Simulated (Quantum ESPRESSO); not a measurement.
# V2O3 (Karelianite): parallel and opposed starts

A self-consistent run ends on one state, which hangs on the start. Several orders of V2O3 (Karelianite) are started in Quantum ESPRESSO and their energies compared.

Program: Quantum ESPRESSO 7.5. Level of theory: LDA; plane waves with GBRV 1.5 LDA potentials, no spin-orbit coupling. Results are calculated unless marked as measured.

Report form: the programs' logs are mostly left out.

## (1) Starting point

It takes space group R-3c (No. 167, trigonal). The conventional cell has a = 4.952 Å, b = 4.952 Å, c = 14.002 Å, α = 90.00°, β = 90.00°, γ = 120.00°. V has 6 O at 1.96 to 2.06 Å nearest. Nearest to O lie 4 V at 1.96 to 2.06 Å. Farther neighbours and most contacts between anions are not listed.

The cell comes from the Crystallography Open Database.

## (2) Run 1, typed as ferro ++++

The signs are those of the starting moments on the seeded atoms, the atoms that are given a moment.

File pw.in:

```
&CONTROL
  calculation = 'scf'
  prefix = 'pwscf'
  outdir = './tmp'
  pseudo_dir = './pseudo'
  disk_io = 'nowf'
/
&SYSTEM
  ibrav = 0
  celldm(1) = 8
  nat = 10
  ntyp = 2
  ecutwfc = 40
  ecutrho = 280
  nbnd = 62
  occupations = 'smearing'
  smearing = 'fd'
  degauss = 0.00367493
  nspin = 2
  starting_magnetization(1) = 0.1538
  starting_magnetization(2) = 0
/
&ELECTRONS
  conv_thr = 2d-08
  electron_maxstep = 150
  mixing_beta = 0.3
/
ATOMIC_SPECIES
V      50.9415 v_lda_v1.4.uspp.F.UPF
O      15.9990 o_lda_v1.2.uspp.F.UPF
CELL_PARAMETERS alat
   0.5848702355717    0.3376749879451    1.1024977165342
  -0.5848702355717    0.3376749879451    1.1024977165342
   0.0000000000000   -0.6753499758902    1.1024977165342
ATOMIC_POSITIONS crystal
V       0.3463000000    0.3463000000    0.3463000000
V       0.1537000000    0.1537000000    0.1537000000
V       0.6537000000    0.6537000000    0.6537000000
V       0.8463000000    0.8463000000    0.8463000000
O       0.5650000000    0.9350000000    0.2500000000
O       0.2500000000    0.5650000000    0.9350000000
O       0.9350000000    0.2500000000    0.5650000000
O       0.4350000000    0.0650000000    0.7500000000
O       0.7500000000    0.4350000000    0.0650000000
O       0.0650000000    0.7500000000    0.4350000000
K_POINTS automatic
6 6 6 0 0 0
```

Started as:

```console
> OMP_NUM_THREADS=1 mpirun -n 4 pw.x -nk 4 -in pw.in > pw.out
```

Run time: 88 s. Hardware: 4 MPI ranks of Arm Neoverse V2, shared host; peak memory 0.68 GiB; 5.9 min of CPU time.

Spin moment in the atom's sphere by atom:

| atom | spin moment in the atom's sphere (μB) |
| --- | --- |
| V1 | 0.830 |
| V2 | 0.830 |
| V3 | 0.830 |
| V4 | 0.830 |
| O5 | 0.001 |
| O6 | 0.001 |
| O7 | 0.001 |
| O8 | 0.001 |
| O9 | 0.001 |
| O10 | 0.001 |

Numbers from this step:

```
smearing term TS       : 0.04007 eV
magnetization          : 4.401 μB
absolute magnetization : 4.505 μB
final state            : ferromagnetic
```

## (3) Start 2: antiferro +−+−

Changes to pw.in since step 2:

```diff
@@ -11,6 +11,6 @@
   nat = 10
-  ntyp = 2
+  ntyp = 3
   ecutwfc = 40
   ecutrho = 280
-  nbnd = 62
+  nbnd = 58
   occupations = 'smearing'
@@ -20,3 +20,4 @@
   starting_magnetization(1) = 0.1538
-  starting_magnetization(2) = 0
+  starting_magnetization(2) = -0.1538
+  starting_magnetization(3) = 0
 /
@@ -28,3 +29,4 @@
 ATOMIC_SPECIES
-V      50.9415 v_lda_v1.4.uspp.F.UPF
+V1     50.9415 v_lda_v1.4.uspp.F.UPF
+V2     50.9415 v_lda_v1.4.uspp.F.UPF
 O      15.9990 o_lda_v1.2.uspp.F.UPF
@@ -35,6 +37,6 @@
 ATOMIC_POSITIONS crystal
-V       0.3463000000    0.3463000000    0.3463000000
-V       0.1537000000    0.1537000000    0.1537000000
-V       0.6537000000    0.6537000000    0.6537000000
-V       0.8463000000    0.8463000000    0.8463000000
+V1      0.3463000000    0.3463000000    0.3463000000
+V2      0.1537000000    0.1537000000    0.1537000000
+V1      0.6537000000    0.6537000000    0.6537000000
+V2      0.8463000000    0.8463000000    0.8463000000
 O       0.5650000000    0.9350000000    0.2500000000
```

The job ended after 3.5 min (4 MPI ranks; peak memory 0.88 GiB).

Spin moment in the atom's sphere by atom:

| atom | spin moment in the atom's sphere (μB) |
| --- | --- |
| V1 | 0.825 |
| V2 | -0.824 |
| V3 | 0.825 |
| V4 | -0.824 |
| O5 | 0.000 |
| O6 | 0.000 |
| O7 | 0.000 |
| O8 | 0.000 |
| O9 | 0.000 |
| O10 | 0.000 |

Numbers from this step:

* smearing term TS: 0.1102 eV
* magnetization: 0 μB
* absolute magnetization: 4.468 μB
* final state: antiferromagnetic

## (4) Start 3: antiferro +−−+

Changes to pw.in since step 3:

```diff
@@ -39,4 +39,4 @@
 V2      0.1537000000    0.1537000000    0.1537000000
-V1      0.6537000000    0.6537000000    0.6537000000
-V2      0.8463000000    0.8463000000    0.8463000000
+V2      0.6537000000    0.6537000000    0.6537000000
+V1      0.8463000000    0.8463000000    0.8463000000
 O       0.5650000000    0.9350000000    0.2500000000
```

Elapsed: 99 s, on 4 MPI ranks; peak memory 0.84 GiB.

Spin moment in the atom's sphere by atom:

| atom | spin moment in the atom's sphere (μB) |
| --- | --- |
| V1 | 0.939 |
| V2 | -0.939 |
| V3 | -0.939 |
| V4 | 0.939 |
| O5 | 0.000 |
| O6 | 0.000 |
| O7 | 0.000 |
| O8 | 0.000 |
| O9 | 0.000 |
| O10 | 0.000 |

Numbers from this step:

| Item | Value |
| --- | --- |
| smearing term TS | 0.07666 eV |
| magnetization | 0 μB |
| absolute magnetization | 5.015 μB |
| final state | antiferromagnetic |

## (5) The states side by side

An order is kept where moments of 0.15 μB or more survive with the typed signs; meshes match where a doubled cell samples the same k points as the first cell.

Orders:

| start | final state | typed order kept | energy over the lowest (meV a seeded atom) | largest site moment (μB) | net moment (μB a cell of the first run) | mesh matched | CPU time (s) |
| --- | --- | --- | --- | --- | --- | --- | --- |
| ferro ++++ | ferromagnetic | yes | 15.65 | 0.8303 | 4.401 | yes | 353.3 |
| antiferro +-+- | antiferromagnetic | yes | 59.94 | 0.8248 | 0.003504 | yes | 838 |
| antiferro +--+ | antiferromagnetic | yes | 0 | 0.9392 | 0 | yes | 396.3 |

## (6) Couplings from the energies

E = −Σ J e·e over ordered pairs of unit vectors, so each pair counts twice. As many shells are taken as there are differences of energy, so the couplings are solved for and no residual tests the model; further shells are folded in, and shells whose pairs keep their relative signs in all orders cancel and are not probed. Couplings from the energies:

| pair | distance (Å) | neighbours an atom | J (meV) |
| --- | --- | --- | --- |
| V-V | 2.697 | 1 | 22.14 |
| V-V | 2.882 | 3 | -9.99 |

## (7) Results

```yaml
lowest_state_found: antiferromagnetic (from antiferro +--+)
largest_site_moment: 0.939 μB
next_state_with_moments: ferromagnetic, 15.7 meV a seeded atom higher
j_of_the_weightiest_shell: -9.99 meV
```

What this shows: The smearing terms TS of the orders run from 10 to 28 meV a seeded atom, so the differences would change at a smaller width: an order with a larger TS is lowered more by the smearing. The largest moment changes by 12 % between the kept orders, so a model of rigid spins is rough here. Only these 3 starts were compared; other wavevectors, canted and longer-period orders were not. No Hubbard term acts here. In such compounds local and semilocal functionals without one often delocalise the d electrons, and can shrink or lose moments and miss the size, sign and order of the couplings. The smearing term is large for its width, so states at the Fermi level are partly filled: at this level the cell is a metal or has a gap of a few widths at most.

[Logs and program files are shortened in this print: banners, set-up blocks, solver, clock and traceback lines can be left out without a mark of their own.]

[Logs are printed without paths, hosts, clocks, repeated set-up lines and the standing remarks that a program may print on its own settings, such as how far it seeks lower states.]

[Hosts, paths, dates, database ids (printed as entryN), source tags and the programs' standing remarks are cut or masked in the printed files.]

[Where a cell is said to come from a database of computed structures, the database is the Materials Project.]
